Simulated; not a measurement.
# Where Li_i (8-fold void) puts its levels in the gap of Li2O (Fm-3m), part 2 of 2

Charge states of Li_i (8-fold void) in Li2O (Fm-3m), set against the band edges. Model: a cell of 81 host atoms with 1 Li put in.

Place-levels on PBEsol runs: charge-transition levels and formation energies with image-charge correction and potential alignment at the atomic sites; PAW set soft_1.

So far. Step 3 (Levels against the band edges, PBEsol): Under PBEsol the gap is 4.88 eV, (+1/0) 4.91 (outside the gap), (0/−1) 5.06 (outside the gap) (with band filling) eV.

**3. Levels against the band edges, PBEsol (continued)**

Levels between the charges placed, in eV above the valence top:

```
        gap (eV)  (+1/0)  (0/−1)
PBEsol      4.88    4.91    5.06
```

Corrections by state:

```csv
charge,moment (μB),image terms and alignment (eV),band filling (eV),ε used,"over the lowest of its charge, as the program ranks them, band filling apart (eV)"
+1,0.0,0.394,-,7.44,0.000
0,1.0,0.000,-,-,0.000
−1,0.0,0.074,-0.361,7.44,0.000
−1,2.0,0.070,-,7.44,0.201
```

The charged structures listed were also run neutral, and place-levels reads from each pair, by the potential or the spins, how wide the charge is by which they differ; that can be the carrier of either run.

```
charge  rms radius (Å)  spread where it is widest against the cell (Å)  wide from (Å)  reading
    +1             6.6                                            3.83           1.37     wide
    −1             6.6                                            3.83           1.37     wide
```

The neutral runs of these pairs need not share the spin of the lowest neutral state, and very wide values only mean spread over the cell.

From the program's caveats on the states, each cut to its opening words:

- charge +1: how wide its charge is, is not read beside other atoms or cores, and a band state would take no correction
- charge +1: its displacements don't fall off away from the defect: farther atoms stand 0.011 Å off the host's places
- charge 0 (1 μB): its displacements don't fall off away from the defect: farther atoms stand 0.02 Å off the host's places
- charge 0 (1 μB): its moments are held at its close (magnetization.spin_locking), by a field of 0.040 eV a Bohr magneton, and its energy and levels are of the state that this [...]
- charge −1, −1 (2 μB): it parts from the run at its places by a charge that spreads by about 3.8 Å along one vector (1.4 Å or more is wide), by its potential at epsilon 2.94, taken [...]
- charge −1: a band-filling correction moves a carrier to the host's band edge, which changes its energy by -0.361 eV
- charge −1: its alignment with the host at atomic sites is doubtful: the mean over the far sites moves by -0.1116 eV from their farther parts to their nearer, more than [...]
- charge −1: the host's ions (past the first shell or, of a walk that freed a part, those that it held) aren't shown at rest: they stand up to 0.047 Å off their sites, 1.40 [...]
- charge −1, −1 (2 μB): its displacements don't fall off away from the defect: farther atoms stand 0.019 Å off the host's places
- charge −1 (2 μB): its alignment with the host at atomic sites is doubtful: the mean over the far sites moves by -0.0733 eV from their farther parts to their nearer, more than [...]
- charge −1 (2 μB): the host's ions (past the first shell or, of a walk that freed a part, those that it held) aren't shown at rest: they stand up to 0.042 Å off their sites, 1.41 [...]
- charge −1 (2 μB): its moments are held at its close (magnetization.spin_locking), by a field of 0.172 eV a Bohr magneton, and its energy and levels are of the state that this [...]

The host's formation energy from the elements is -1.867 eV per atom; it sets how far the chemical potentials can move.

Formation energies (eV), Li-rich (Δμ(Li) = 0.00 eV, Δμ(O) = -5.60 eV):

```
charge  Fermi level at the valence top  at the conduction bottom
    +1                           -1.42                      3.46
     0                            3.50                      3.50
    −1                            8.56                      3.68
```

Formation energies (eV), O-rich (Δμ(O) = 0.00 eV, Δμ(Li) = -2.80 eV):

| charge | Fermi level at the valence top | at the conduction bottom |
| --- | --- | --- |
| +1 | 1.38 | 6.26 |
| 0 | 6.30 | 6.30 |
| −1 | 11.36 | 6.48 |

**4. place-levels, r2SCAN**

r2SCAN on the same structure is run to see how far the result rests on the functional, though not on the errors that semilocal functionals share; the sampling changes too, to one point at (¼, ¼, ¼), so differences hold both changes.

File qm1.r2scan/input.yaml:

```yaml
crystal:
  checkpoint: "../qm1.relax_smeared.run"
  host: checkpoint
total_charge: -1
basis:
  ecutwfc: 500
  xc_grid: 2
hamiltonian:
  xc: r2scan
  pseudopotentials: { kind: paw, paw: { folder: soft_1 } }
kpoints:
  mp_grid: { grid: [1, 1, 1], shift: [0.25, 0.25, 0.25] }
scf:
  occupations: { method: fermi_dirac, width: 0.01 }
  max_iter: 60
output:
  forces: true
  eigenvalues: true
  charged_corrections:
    epsilon: 2.94
    static_epsilon: 7.44
    defect_position: [0.166667, 0.833333, 0.833333]
checkpoint:
  write: "../qm1.r2scan.run"
  compress: false
  write_wavefunctions: false
  write_every: 100000
```

Run time: 19 s. Hardware: 4 threads of Arm Neoverse V2, shared host; peak memory 1.5 GiB; 71 s of CPU time.

File levels.r2scan.yaml:

```yaml
host:
  run: host.r2scan.run
states: [qm1.r2scan.run, q0_M1.r2scan.run, qp1.r2scan.run, qm1_M2.r2scan.run]
geometry_from:
  qm1.r2scan.run: qm1.relax_smeared.run
  q0_M1.r2scan.run: q0_M1.relax.run
  qp1.r2scan.run: qp1.relax.run
  qm1_M2.r2scan.run: qm1_M2.relax.run
  host.r2scan.run: host.relax.run
chemical_potentials:
  Li:
    energy: -205.132397
    dataset: <sha256 of the dataset>
```

Command:

```console
$ dft place-levels levels.r2scan.yaml -- --threads 4 --pin off --max-ram 7536MiB
```

Numbers of over 12 decimals in the logs are rounded to 6 here.

Output:

```text
(+1/0) 5.927 eV above the valence edge, in the conduction band
[...]
formation energy of charge +1: -1.642 eV with the Fermi level at the valence edge
formation energy of charge 0: +4.285 eV with the Fermi level at the valence edge
formation energy of charge -1: +10.249 eV with the Fermi level at the valence edge
  edges by r2scan, gap 5.752 eV; the host is sampled to repeats of 9.71 Å
[... the lines on each state left out ...]
```

Elapsed: 0.24 s, on 4 threads.

Under r2SCAN the gap is 5.75 eV, (+1/0) 5.93 (outside the gap), (0/−1) 5.96 (outside the gap) (with band filling) eV; the stage before (PBEsol, at other k-points) gave a gap of 4.88 eV and levels within 1.01 eV of these.

**5. What a wrong or other choice does**

In this try the input is made faulty on purpose, to show what that does.

A choice is tested by changing it alone.

levels.try0.yaml is levels.point.yaml with these lines changed:

```diff
-epsilon: 2.94
-static_epsilon: 7.44
+epsilon: 1.0001
+static_epsilon: 1.0001
```

Command:

```console
$ dft place-levels levels.try0.yaml -- --threads 4 --pin off --max-ram 7536MiB
```

Output:

```text
(+1/0) 3.519 eV above the valence edge, 1.361 eV under the conduction edge
[...]
formation energy of charge +1: -0.022 eV with the Fermi level at the valence edge
formation energy of charge 0: +3.497 eV with the Fermi level at the valence edge
formation energy of charge -1: +8.557 eV with the Fermi level at the valence edge
vertical -1 to 0: no energy, since no alignment is typed
vertical +1 to 0: no energy, since no alignment is typed
vertical -1 to 0: no energy, since no alignment is typed
  edges by pbesol, gap 4.880 eV; the host is sampled to repeats of 19.42 Å
[... the lines on each state left out ...]
```

It took 0.43 s on 4 threads of Arm Neoverse V2, shared host.

The change: no screening of the image charge.

Levels in eV above the valence top; the changed ones are not the defect's:

```csv
,gap (eV),(+1/0),(0/−1)
changed,4.88,3.52,5.06
as set up,4.88,4.91,5.06
```

The largest shift is 1.40 eV, band-filling terms included.

**6. The ladder**

Levels between neighbouring charges, in eV above each run's own valence top:

```csv
,gap (eV),(+1/0),(0/−1),CPU time a state at this stage (restarts are quicker than cold starts)
"PBEsol, 2×2×2 shifted mesh",4.88,4.91,5.06,6 min
"r2SCAN on PBEsol structures, (¼, ¼, ¼)",5.75,5.93,5.96,2.8 min
```

**7. Summary of results**

| Quantity | Value |
| --- | --- |
| gap of the host | 4.88 eV (PBEsol) |
| level (plus 1/0) | 4.91 eV above the valence top, past the conduction bottom |
| level (0/minus 1) | 5.06 eV above the valence top, past the conduction bottom (5.42 eV above the valence top without the band-filling term) |
| lowest of the charges placed, just above the valence top (0.02 eV) | +1 |
| lowest of the charges placed, just below the conduction bottom (0.02 eV) | +1 |
| lowest formation energy at mid-gap of the charges run, Li-rich | 1.02 eV |
| lowest formation energy at mid-gap of the charges run, O-rich | 3.82 eV |
| standing of these levels | doubtful, see below |

In words: Of the charges placed (−1, 0 and +1), +1 is the lowest from 0.02 eV above the valence top to 0.02 eV below the conduction bottom, a gap of 4.88 eV. A neutral run at a charged structure lies 0.03 eV below the neutral state placed. Unless it holds a band carrier, charge 0 isn't at its lowest here, and with that energy the steps would read (+1/0) 4.89 eV and (0/−1) 5.09 eV, which can change which charges are lowest. (+1/0) lies 0.03 eV from a band edge, less than the doubt on such levels. Charges above +1 were not placed, so these runs say nothing of levels that involve them. States placed: +1 at 0 μB; 0 at 1 μB; −1 at 0 μB and 2 μB. Other spin states or structures, where not listed, weren't placed. The program finds carriers beyond a band edge of the host and adds a band-filling term at charge −1 (-0.36 eV); steps to such a charge show no bound level, and a defect level inside a band would be read the same way. The program doubts the alignment of potentials for at least one state, a sign that the cell is small. Keep in mind: PBEsol makes the gap too small and tends to spread out bound carriers; where a gas molecule sets a chemical potential or the host's formation energy, its binding is uncorrected; force components of up to 0.19 eV/Å remain in a run at the final settings.

[Logs are printed without paths, hosts, clocks, repeated set-up lines and the standing remarks that a program may print on its own settings, such as how far it seeks lower states.]

[Hosts, paths, dates, database ids (printed as entryN), source tags and the programs' standing remarks are cut or masked in the printed files.]

[Where a table of states has a column of steps, it counts the stored structures, which are thinned; the runs took as many ionic steps or more.]

[A defect's name tells the site on which it was built; relaxed atoms can leave that site.]

[For some hosts the program warned that the k-mesh of the response run may be too coarse for force constants and the static dielectric constant; such warnings are not shown here.]
